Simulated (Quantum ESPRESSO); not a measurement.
# PtS2 (P-3m1): zone-centre phonons, part 2 of 2

Which modes does PtS2 (P-3m1) have at the zone centre?

Quantum ESPRESSO 8.0 development, patched; DFT LDA, scalar-relativistic, plane waves, PseudoDojo norm-conserving pseudopotentials.

So far. Step 2 (A first look): A gap of 0.85 eV opens on this mesh, so the crystal is taken as an insulator; the start stands at 3.4 GPa. Step 4 (Self-consistent run for the response): The cell stands at -0.01 GPa, close enough for phonons. The relaxed cell has a = 3.559, c = 4.548 Å (conventional setting).

**5. Linear response at Γ**

At q = 0 one unit cell holds all displacements; symmetry groups them into irreducible representations that are solved one by one. With smeared occupations no response to a homogeneous field can be asked.

File ph.in:

```
phonons
&INPUTPH
  prefix       = 'x'
  outdir       = './tmp'
  fildyn       = 'g.dyn'
  tr2_ph       = 1.0d-18
  alpha_mix(1) = 0.4
  nmix_ph      = 8
/
0.000000000000 0.000000000000 0.000000000000
```

Launch:

```console
> OMP_NUM_THREADS=1 mpirun -n 4 ph.x -nk 4 -in ph.in > ph.out
```

The program printed:

```text
[banners, grids, parts of the stress and lines that vanish by symmetry left out]
[banner, memory and clock lines left out]
Program PHONON v.8.0dev

     Dynamical matrices for q-points given in input
     (   1q-points):
       N         xq(1)         xq(2)         xq(3)
       1   0.000000000   0.000000000   0.000000000

     ./tmp/x.save/

     IMPORTANT: XC functional enforced from input :
     Exchange-correlation= PW
                           (   1   4   0   0   0   0   0)
     Any further DFT definition will be discarded
     Please, verify this is what you really want

     G-vector sticks info

     Reading collected, re-writing distributed wavefunctions in ./tmp/

     Number and degeneracy of irreps per q-point
       N         xq(1)         xq(2)         xq(3)   N irreps
       1   0.000000000   0.000000000   0.000000000       6
        1   2   1   1   2   2

     Calculation of q =    0.0000000   0.0000000   0.0000000

     phonons

     bravais-lattice index     =            4
     lattice parameter (alat)  =       6.7255  a.u.
     unit-cell volume          =     336.6464 (a.u.)^3
     number of atoms/cell      =            3
     number of atomic types    =            2
     kinetic-energy cut-off    =      84.0000  Ry
     charge density cut-off    =     336.0000  Ry
     convergence threshold     =      1.0E-18
     beta                      =       0.4000
     number of iterations used =            8
     Exchange-correlation= PW
                           (   1   4   0   0   0   0   0)

     celldm(1)=    6.72551  celldm(2)=    0.00000  celldm(3)=    1.27781
     celldm(4)=    0.00000  celldm(5)=    0.00000  celldm(6)=    0.00000

     crystal axes: (cart. coord. in units of alat)
               a(1) = (  1.0000  0.0000  0.0000 )
               a(2) = ( -0.5000  0.8660  0.0000 )
               a(3) = (  0.0000  0.0000  1.2778 )

     reciprocal axes: (cart. coord. in units 2 pi/alat)
               b(1) = (  1.0000  0.5774 -0.0000 )
               b(2) = (  0.0000  1.1547  0.0000 )
               b(3) = (  0.0000 -0.0000  0.7826 )

     Atoms inside the unit cell:

     Cartesian axes

     site n.  atom      mass           positions (alat units)
        1  Pt    195.0840   tau(    1) = (    0.00000    0.00000    0.00000  )
        2  S      32.0600   tau(    2) = (   -0.00000    0.57735    0.33356  )
        3  S      32.0600   tau(    3) = (    0.50000    0.28868    0.94425  )

     Computing dynamical matrix for
                    q = (   0.0000000   0.0000000   0.0000000 )

     13 Sym.Ops. (with q -> -q+G )

     G cutoff =  384.9729  (  34977 G-vectors)     FFT grid: ( 40, 40, 54)

     number of k points=   238  Gaussian smearing, width (Ry)=  0.0030

     PseudoPot. # 1 for Pt read from file:
     ./pseudo/Pt.upf
     Pseudo is Norm-conserving + core correction, Zval = 18.0
     Using radial grid of 1340 points,  8 beta functions with:
                l(1) =   0
                l(2) =   0
                l(3) =   1
                l(4) =   1
                l(5) =   2
                l(6) =   2
                l(7) =   3
                l(8) =   3

     PseudoPot. # 2 for S  read from file:
     ./pseudo/S.upf
     Pseudo is Norm-conserving + core correction, Zval =  6.0
     Using radial grid of 1132 points,  6 beta functions with:
                l(1) =   0
                l(2) =   0
                l(3) =   1
                l(4) =   1
                l(5) =   2
                l(6) =   2

     Mode symmetry, D_3d (-3m)  point group:

     Atomic displacements:
     There are    6 irreducible representations

     Representation     1      1 modes -  To be done

     Representation     2      2 modes -  To be done

     Representation     3      1 modes -  To be done

     Representation     4      1 modes -  To be done

     Representation     5      2 modes -  To be done

     Representation     6      2 modes -  To be done

     Alpha used in Ewald sum =   2.8000

     Representation #   1 mode #   1

     Self-consistent Calculation

     The passes end when |ddv_scf|^2 is under  5.8E-19 (on this mesh; tr2_ph alone asks  1.0E-18)

     Pert. #  1: Fermi energy shift (Ry) =    -4.5882E-02     2.5849E-26

      iter #   1   av.it.:   8.9
      thresh= 1.000E-02 alpha_mix =  0.400 |ddv_scf|^2 =  1.406E-05

     Pert. #  1: Fermi energy shift (Ry) =     8.1033E-02     1.2925E-26

      iter #   2   av.it.:  14.5
      thresh= 3.749E-04 alpha_mix =  0.400 |ddv_scf|^2 =  4.069E-06

     Pert. #  1: Fermi energy shift (Ry) =     2.1478E-02     6.4623E-27

      iter #   3   av.it.:  14.6
      thresh= 2.017E-04 alpha_mix =  0.400 |ddv_scf|^2 =  3.538E-07

     Pert. #  1: Fermi energy shift (Ry) =     3.5499E-02     1.2925E-26

      iter #   4   av.it.:  14.2
      thresh= 5.948E-05 alpha_mix =  0.400 |ddv_scf|^2 =  2.914E-09

     Pert. #  1: Fermi energy shift (Ry) =     3.6141E-02     1.2925E-26

      iter #   5   av.it.:  15.3
      thresh= 5.398E-06 alpha_mix =  0.400 |ddv_scf|^2 =  3.833E-11

     Pert. #  1: Fermi energy shift (Ry) =     3.5441E-02     1.2925E-26

      iter #   6   av.it.:  14.4
      thresh= 6.191E-07 alpha_mix =  0.400 |ddv_scf|^2 =  7.389E-12

     Pert. #  1: Fermi energy shift (Ry) =     3.4956E-02     1.2925E-26

      iter #   7   av.it.:  15.3
      thresh= 2.718E-07 alpha_mix =  0.400 |ddv_scf|^2 =  4.526E-14

     Pert. #  1: Fermi energy shift (Ry) =     3.4977E-02     1.2925E-26

      iter #   8   av.it.:  15.8
      thresh= 2.127E-08 alpha_mix =  0.400 |ddv_scf|^2 =  1.500E-15

     Pert. #  1: Fermi energy shift (Ry) =     3.4981E-02     1.2925E-26

      iter #   9   av.it.:  15.4
      thresh= 3.873E-09 alpha_mix =  0.400 |ddv_scf|^2 =  6.218E-17

     Pert. #  1: Fermi energy shift (Ry) =     3.4982E-02     1.2925E-26

      iter #  10   av.it.:  15.7
      thresh= 7.885E-10 alpha_mix =  0.400 |ddv_scf|^2 =  2.584E-18

     Pert. #  1: Fermi energy shift (Ry) =     3.4982E-02     1.2925E-26

      iter #  11   av.it.:  15.5
      thresh= 1.608E-10 alpha_mix =  0.400 |ddv_scf|^2 =  3.218E-20

     End of self-consistent calculation

     Convergence has been achieved

     Representation #   2 modes #   2   3

     Self-consistent Calculation

     The passes end when |ddv_scf|^2 is under  1.4E-19 (on this mesh; tr2_ph alone asks  1.0E-18)
      iter #   1   av.it.:   8.3
      thresh= 1.000E-02 alpha_mix =  0.400 |ddv_scf|^2 =  2.302E-07
      iter #   2   av.it.:  15.7
      thresh= 4.797E-05 alpha_mix =  0.400 |ddv_scf|^2 =  1.327E-08
      iter #   3   av.it.:  16.1
      thresh= 1.152E-05 alpha_mix =  0.400 |ddv_scf|^2 =  6.728E-10
[...]
End of self-consistent calculation

     Convergence has been achieved

     Representation #   3 mode #   4

     Self-consistent Calculation

     The passes end when |ddv_scf|^2 is under  5.8E-19 (on this mesh; tr2_ph alone asks  1.0E-18)
[...]
End of self-consistent calculation

     Convergence has been achieved

     Representation #   4 mode #   5

     Self-consistent Calculation

     The passes end when |ddv_scf|^2 is under  5.8E-19 (on this mesh; tr2_ph alone asks  1.0E-18)
[...]
End of self-consistent calculation

     Convergence has been achieved

     Representation #   5 modes #   6   7

     Self-consistent Calculation

     The passes end when |ddv_scf|^2 is under  1.4E-19 (on this mesh; tr2_ph alone asks  1.0E-18)
[...]
End of self-consistent calculation

     Convergence has been achieved

     Representation #   6 modes #   8   9

     Self-consistent Calculation

     The passes end when |ddv_scf|^2 is under  1.4E-19 (on this mesh; tr2_ph alone asks  1.0E-18)
[...]
iter #   4   av.it.:  16.9
      thresh= 6.652E-06 alpha_mix =  0.400 |ddv_scf|^2 =  2.751E-10
      iter #   5   av.it.:  17.0
      thresh= 1.659E-06 alpha_mix =  0.400 |ddv_scf|^2 =  3.891E-12
      iter #   6   av.it.:  16.7
      thresh= 1.973E-07 alpha_mix =  0.400 |ddv_scf|^2 =  4.573E-13
      iter #   7   av.it.:  17.5
      thresh= 6.763E-08 alpha_mix =  0.400 |ddv_scf|^2 =  2.036E-15
      iter #   8   av.it.:  17.2
      thresh= 4.513E-09 alpha_mix =  0.400 |ddv_scf|^2 =  4.653E-17
      iter #   9   av.it.:  15.8
      thresh= 6.822E-10 alpha_mix =  0.400 |ddv_scf|^2 =  7.770E-18
      iter #  10   av.it.:  17.1
      thresh= 2.787E-10 alpha_mix =  0.400 |ddv_scf|^2 =  8.597E-20

     End of self-consistent calculation

     Convergence has been achieved

     Number of q in the star =    1
     List of q in the star:
          1   0.000000000   0.000000000   0.000000000

     Diagonalizing the dynamical matrix

     q = (    0.000000000   0.000000000   0.000000000 )

 **************************************************************************
     freq (    1) =      -0.011211 [THz] =      -0.373964 [cm-1]
     freq (    2) =      -0.006919 [THz] =      -0.230780 [cm-1]
     freq (    3) =      -0.006919 [THz] =      -0.230780 [cm-1]
     freq (    4) =       9.002859 [THz] =     300.303047 [cm-1]
     freq (    5) =       9.002859 [THz] =     300.303047 [cm-1]
     freq (    6) =       9.335389 [THz] =     311.395070 [cm-1]
     freq (    7) =       9.335389 [THz] =     311.395070 [cm-1]
     freq (    8) =       9.741633 [THz] =     324.945890 [cm-1]
     freq (    9) =      10.018139 [THz] =     334.169141 [cm-1]
 **************************************************************************

     Mode symmetry, D_3d (-3m)  point group:

     freq (   1-   1) =         -0.4  [cm-1]   --> A_2u L_2'       I
     freq (   2-   3) =         -0.2  [cm-1]   --> E_u  L_3'       I
     freq (   4-   5) =        300.3  [cm-1]   --> E_g  L_3        R
     freq (   6-   7) =        311.4  [cm-1]   --> E_u  L_3'       I
     freq (   8-   8) =        324.9  [cm-1]   --> A_2u L_2'       I
     freq (   9-   9) =        334.2  [cm-1]   --> A_1g L_1        R
```

Elapsed: 42 min, on 4 MPI ranks of Arm Neoverse V2, shared host; 2.8 h of CPU time.

Read from the output:

```
largest acoustic frequency at the zone centre before the sum rule : -0.37 cm⁻¹
highest optical zone-centre mode (no LO-TO term)                  : 334.2 cm⁻¹
lowest optical zone-centre mode                                   : 300.3 cm⁻¹
```

The acoustic modes at Γ come out as far as 0.4 cm⁻¹ from zero, where they should vanish, a small numerical error.

**6. Zone-centre analysis**

A rigid shift of the crystal must cost nothing, but grids and finite bases break this; the acoustic sum rule is imposed before the matrix is diagonalised again.

File dynmat.in:

```
&INPUT
  fildyn = 'g.dyn'
  asr    = 'crystal'
  fileig = 'dynmat.eig'
/
```

Launch:

```console
> dynmat.x -in dynmat.in > dynmat.out
```

The program printed:

```text
[banner, memory and clock lines left out]
Program DYNMAT v.8.0dev

     Reading Dynamical Matrix from file g.dyn
     ...Force constants read
     ...epsilon and Z* not read (not found on file)
     Acoustic Sum Rule: || Z*(ASR) - Z*(orig)|| =    0.000000E+00
     Acoustic Sum Rule: ||dyn(ASR) - dyn(orig)||=    3.195330E-06
     A direction for q was not specified:TO-LO splitting will be absent

     Polarizability (A^3 units)
     multiply by 1.000000 for Clausius-Mossotti correction (not under assume_isolated = 'mt')
         0.000000    0.000000    0.000000
         0.000000    0.000000    0.000000
         0.000000    0.000000    0.000000

     IR activities are in (D/A)^2/amu units

# mode   [cm-1]    [THz]      IR
    1      0.00    0.0000    0.0000
    2      0.00    0.0000    0.0000
    3      0.00    0.0000    0.0000
    4    300.30    9.0029    0.0000
    5    300.30    9.0029    0.0000
    6    311.39    9.3354    0.0000
    7    311.39    9.3354    0.0000
    8    324.95    9.7416    0.0000
    9    334.17   10.0181    0.0000

[end of the log left out, with the tail of the file of modes that dynmat.x writes under the same name]
```

Elapsed: 0.47 s, on 1 thread.

Unit eigenvectors of the mass-weighted matrix after the sum rule; no LO-TO term. Modes at Γ, with each element's share of the kinetic energy:

```csv
mode,frequency (cm⁻¹),symmetry,Pt %,S %
1,0.0,acoustic,75,25
2,0.0,acoustic,75,25
3,0.0,acoustic,75,25
4,300.3,Eg,0,100
5,300.3,Eg,0,100
6,311.4,Eu,25,75
7,311.4,Eu,25,75
8,325.0,A2u,25,75
9,334.2,A1g,0,100
```

Displacements in mode 5 (300.3 cm⁻¹), the largest set to 1:
```
Pt1  0.00  0.00  0.00
S2   0.06  1.00  0.00
S3  -0.06 -1.00  0.00
```

Displacements in mode 9 (334.2 cm⁻¹), the largest set to 1:
```
Pt1  0.00  0.00  0.00
S2   0.00  0.00  1.00
S3   0.00  0.00 -1.00
```

The rule moves no optical mode by more than 0.1 cm⁻¹.

**7. Sum rules set otherwise (asr no)**

Without the rule the raw error of the acoustic modes shows.

File dynmat.in:

```
&INPUT
  fildyn = 'g.dyn'
  asr    = 'no'
  fileig = 'dynmat.eig'
/
```

Launch:

```console
> dynmat.x -in dynmat.in > dynmat.out
```

The program printed:

```text
[banner, memory and clock lines left out]
Program DYNMAT v.8.0dev

     Reading Dynamical Matrix from file g.dyn
     ...Force constants read
     ...epsilon and Z* not read (not found on file)
     A direction for q was not specified:TO-LO splitting will be absent

     Polarizability (A^3 units)
     multiply by 1.000000 for Clausius-Mossotti correction (not under assume_isolated = 'mt')
         0.000000    0.000000    0.000000
         0.000000    0.000000    0.000000
         0.000000    0.000000    0.000000

     IR activities are in (D/A)^2/amu units

# mode   [cm-1]    [THz]      IR
    1     -0.37   -0.0112    0.0000
    2     -0.23   -0.0069    0.0000
    3     -0.23   -0.0069    0.0000
    4    300.30    9.0029    0.0000
    5    300.30    9.0029    0.0000
    6    311.40    9.3354    0.0000
    7    311.40    9.3354    0.0000
    8    324.95    9.7416    0.0000
    9    334.17   10.0181    0.0000

[end of the log left out, with the tail of the file of modes that dynmat.x writes under the same name]
```

Wall time 0.47 s (1 thread).

Zone-centre frequencies as printed; negative means imaginary. Modes:

```csv
mode,frequency (cm⁻¹)
1,-0.37
2,-0.23
3,-0.23
4,300.3
5,300.3
6,311.4
7,311.4
8,324.9
9,334.2
```

Against the first rule no mode moves by more than 0.4 cm⁻¹.

**8. Sum rules set otherwise: a sum rule for molecules or wires on a crystal**

This rule also removes rotations, which suits wires and not a crystal; it is tried to see the harm.

File dynmat.in:

```
&INPUT
  fildyn = 'g.dyn'
  asr    = 'one-dim'
  fileig = 'dynmat.eig'
/
```

Launch:

```console
> dynmat.x -in dynmat.in > dynmat.out
```

The program printed:

```text
[banner, memory and clock lines left out]
Program DYNMAT v.8.0dev

     Reading Dynamical Matrix from file g.dyn
     ...Force constants read
     ...epsilon and Z* not read (not found on file)
asr rotation axis in 1D system=    3
     For the rotational sum rules    1 atoms are taken in another cell, next to their neighbours
     Acoustic Sum Rule: || Z*(ASR) - Z*(orig)|| =    0.000000E+00
     Acoustic Sum Rule: ||dyn(ASR) - dyn(orig)||=    4.352775E-01
     A direction for q was not specified:TO-LO splitting will be absent

     Polarizability (A^3 units)
     multiply by 1.000000 for Clausius-Mossotti correction (not under assume_isolated = 'mt')
         0.000000    0.000000    0.000000
         0.000000    0.000000    0.000000
         0.000000    0.000000    0.000000

     IR activities are in (D/A)^2/amu units

# mode   [cm-1]    [THz]      IR
    1     -0.00   -0.0000    0.0000
    2     -0.00   -0.0000    0.0000
    3      0.00    0.0000    0.0000
    4      0.00    0.0000    0.0000
    5    300.30    9.0029    0.0000
    6    311.39    9.3354    0.0000
    7    324.95    9.7416    0.0000
    8    333.93   10.0109    0.0000
    9    334.17   10.0181    0.0000

[end of the log left out, with the tail of the file of modes that dynmat.x writes under the same name]
```

Wall time 0.46 s (1 thread).

The program raised no error, yet the settings are not those of a careful run.

The fault: a sum rule for molecules or wires on a crystal; 1 optical mode is projected out to zero frequency, as if it were a rotation.

For a crystal the rule has to be 'simple' or 'crystal'.

Zone-centre frequencies as printed; negative means imaginary. Modes:

```csv
mode,frequency (cm⁻¹)
1,0
2,0
3,0
4,0
5,300.3
6,311.4
7,324.9
8,333.9
9,334.2
```

**9. Summary of results**

```json
{"space group after relaxation": "P-3m1", "volume per atom": "16.6 Å³", "highest optical zone-centre mode (no LO-TO term)": "334.2 cm⁻¹", "lowest optical zone-centre mode": "300.3 cm⁻¹", "imaginary optical modes at the zone centre (no q mesh in this session)": "none"}
```

In words: At the LDA level the optical modes of PtS2 (P-3m1) at the zone centre run from 300 to 334 cm⁻¹. The gap seen at the start closed on the way, so the cell was relaxed with fixed occupations and the response was solved with smearing. Of the 6 optical modes, 3 are Raman active alone and 3 are infrared active alone; inversion symmetry keeps the two sets apart. These are harmonic frequencies at zero temperature: anharmonic shifts and linewidths and thermal expansion are left out. Spin-orbit coupling is left out, which can matter for the heavy elements here. In a metal the frequencies hang on the k mesh and the smearing, most of all near Kohn anomalies. The build is a development version in which the Raman tensors of release 7.5 are mended; dynmat.x leaves out the electro-optic term of LO lines. The gap of 0.85 eV at the start closed as the cell relaxed. The gap is closed at this level, which can be the usual underestimate of semilocal functionals and leaves polar modes without their LO-TO splitting; the narrow smearing kept for a small-gap crystal asks for a denser k mesh than was used.

[Host names and launcher messages were left out of these logs when they were recorded.]

[Logs are printed without paths, hosts, clocks, repeated set-up lines and the standing remarks that a program may print on its own settings, such as how far it seeks lower states.]

[Hosts, paths, dates, database ids (printed as entryN), source tags and the programs' standing remarks are cut or masked in the printed files.]
